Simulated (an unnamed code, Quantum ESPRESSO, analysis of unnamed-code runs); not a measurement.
**How SiC (F-43m) screens a charge (Quantum ESPRESSO)**

Aim: the relaxed cell of SiC (F-43m) and its electronic and static dielectric tensors, which screen a charged defect from its periodic copies.

Calculated with Quantum ESPRESSO 7.5; Quantum ESPRESSO plane-wave DFT, PBEsol, GBRV 1.5 PBEsol potentials.

The experiments to compare with:

“Infrared properties of SiC particles” (1999, arxiv:astro-ph/9903031) quotes from earlier work for SiC, 3C (beta, cubic zinc blende) (literature average; scatter up to 0.2): ε∞ (high-frequency dielectric constant) 6.49 [average of published experimental values; polytype label garbled in the row, 3C inferred …].

Report form: the programs' logs are mostly left out.

## Step 1: The structure

The structure is cubic, space group F-43m (No. 216). Conventional cell: a = 4.360 Å, b = 4.360 Å, c = 4.360 Å, α = 90.00°, β = 90.00°, γ = 90.00°. Si has 4 C at 1.89 Å nearest. Nearest to C lie 4 Si at 1.89 Å. Farther neighbours are not listed.

## Step 2: Relaxing cell and atoms

Linear response needs a structure at rest, so cell and atoms are relaxed first, and a last SCF run takes the basis of the final cell.

pw.in

```
&CONTROL
  calculation = 'vc-relax'
  prefix = 'pwscf'
  outdir = './tmp'
  pseudo_dir = './pseudo'
  tprnfor = .true.
  tstress = .true.
  disk_io = 'low'
  nstep = 70
  forc_conv_thr = 0.00019
  etot_conv_thr = 0.0001
/
&SYSTEM
  ibrav = 0
  nat = 2
  ntyp = 2
  ecutwfc = 40
  ecutrho = 324
  nbnd = 8
  occupations = 'fixed'
/
&ELECTRONS
  conv_thr = 2d-09
  electron_maxstep = 100
  mixing_beta = 0.5
/
&IONS
  ion_dynamics = 'bfgs'
/
&CELL
  press_conv_thr = 0.3
/
ATOMIC_SPECIES
Si    28.0850 si_pbesol_v1.uspp.F.UPF
C     12.0110 c_pbesol_v1.2.uspp.F.UPF
CELL_PARAMETERS angstrom
   0.0000000000    2.1800000000    2.1800000000
   2.1800000000    0.0000000000    2.1800000000
   2.1800000000    2.1800000000    0.0000000000
ATOMIC_POSITIONS crystal
Si     0.0000000000    0.0000000000    0.0000000000
C      0.2500000000    0.2500000000    0.2500000000
K_POINTS automatic
10 10 10 0 0 0
```

Launch:

```sh
$ OMP_NUM_THREADS=1 mpirun -n 4 pw.x -nk 4 -in pw.in > pw.out
```

The job ended after 6.8 s (4 MPI ranks of Intel Xeon Platinum 8488C (Sapphire Rapids), shared host; peak memory 0.29 GiB; 26 s of CPU time).

The volume goes from 20.72 to 20.67 Å³, a change of -0.3 %.

## Step 3: Response to a field and to displacements

After an SCF run on the relaxed cell, ph.x solves the response to a uniform field (electronic tensor, Born charges) and to each displacement at the zone centre; dynmat.x imposes the sum rule and adds the polar modes' share, which gives the static tensor.

pw.in

```
&CONTROL
  calculation = 'scf'
  prefix = 'pwscf'
  outdir = './tmp'
  pseudo_dir = './pseudo'
  tprnfor = .true.
  disk_io = 'low'
/
&SYSTEM
  ibrav = 0
  nat = 2
  ntyp = 2
  ecutwfc = 40
  ecutrho = 324
  nbnd = 8
  occupations = 'fixed'
/
&ELECTRONS
  conv_thr = 2d-09
  electron_maxstep = 100
  mixing_beta = 0.5
/
ATOMIC_SPECIES
Si    28.0850 si_pbesol_v1.uspp.F.UPF
C     12.0110 c_pbesol_v1.2.uspp.F.UPF
CELL_PARAMETERS angstrom
   0.0000000000    2.1780565582    2.1780565582
   2.1780565582    0.0000000000    2.1780565582
   2.1780565582    2.1780565582    0.0000000000
ATOMIC_POSITIONS crystal
Si     0.0000000000    0.0000000000    0.0000000000
C      0.2500000000    0.2500000000    0.2500000000
K_POINTS automatic
10 10 10 0 0 0
```

ph.in

```
dielectric tensors
&INPUTPH
  prefix = 'pwscf'
  outdir = './tmp'
  tr2_ph = 1d-15
  epsil = .true.
  trans = .true.
  fildyn = 'dyn'
  alpha_mix(1) = 0.5
/
0.0 0.0 0.0
```

dynmat.in

```
&INPUT
  fildyn = 'dyn'
  asr = 'crystal'
  lperm = .true.
/
```

Launch:

```sh
$ OMP_NUM_THREADS=1 mpirun -n 4 pw.x -nk 4 -in pw.in > pw.out
$ OMP_NUM_THREADS=1 mpirun -n 4 ph.x -nk 4 -in ph.in > ph.out
$ OMP_NUM_THREADS=1 dynmat.x -in dynmat.in > dynmat.out
```

It took 23 s on 4 MPI ranks; peak memory 0.34 GiB; 88 s of CPU time.

dynmat.x ends with

```
# mode   [cm-1]    [THz]      IR
    1     -0.00   -0.0000    0.0000
    2      0.00    0.0000    0.0000
    3      0.00    0.0000    0.0000
    4    789.08   23.6560   20.3237
    5    789.08   23.6560   20.3237
    6    789.08   23.6560   20.3237

Electronic dielectric permittivity tensor (relative, adimensional)
         7.082801   -0.000000    0.000000
        -0.000000    7.082801   -0.000000
         0.000000   -0.000000    7.082801

 ... with zone-center polar mode contributions
        10.451608    0.000000   -0.000000
         0.000000   10.451608    0.000000
        -0.000000    0.000000   10.451608
```

Electronic dielectric tensor:

```
7.08 0.00 0.00
0.00 7.08 0.00
0.00 0.00 7.08
```

Static dielectric tensor:

```
10.45  0.00  0.00
 0.00 10.45  0.00
 0.00  0.00 10.45
```

Optical modes at the zone centre without the long-range field (cm⁻¹): 789, 789, 789.

## Step 4: Results

| Quantity | Value |
| --- | --- |
| electronic dielectric constant, mean | 7.08 |
| static dielectric constant, mean | 10.45 |
| lowest optical mode | 789 cm⁻¹ |
| highest optical mode without the long-range field | 789 cm⁻¹ |

The electrons alone screen by 7.08 on average and the ions raise this to 10.45, so the ions give 32 % of the static constant. All optical modes are real, so the cell is stable against zone-centre distortions; other wavevectors weren't tested. Before the sum rule the lowest modes stood at -13 cm⁻¹, a measure of the numerical error of soft modes. A semilocal functional tends to give too large an electronic constant, the mesh wasn't converged for it, and all is harmonic and at 0 K.

Comparison with the measured values:

```
               quantity  measured  PBEsol GBRV, Quantum ESPRESSO
ε∞ (mean of the tensor)      6.49                  7.08 (+9.1 %)
```

Measured values from arxiv:astro-ph/9903031 (1999).

Verdict: The ε∞ is off by +9.1 %: fair agreement. The grades are ours: good and fair within 7 and 18 % for the ε∞.

[Logs are printed without paths, hosts, clocks, repeated set-up lines and the standing remarks that a program may print on its own settings, such as how far it seeks lower states.]

[Hosts, paths, dates, database ids (printed as entryN), source tags and the programs' standing remarks are cut or masked in the printed files.]
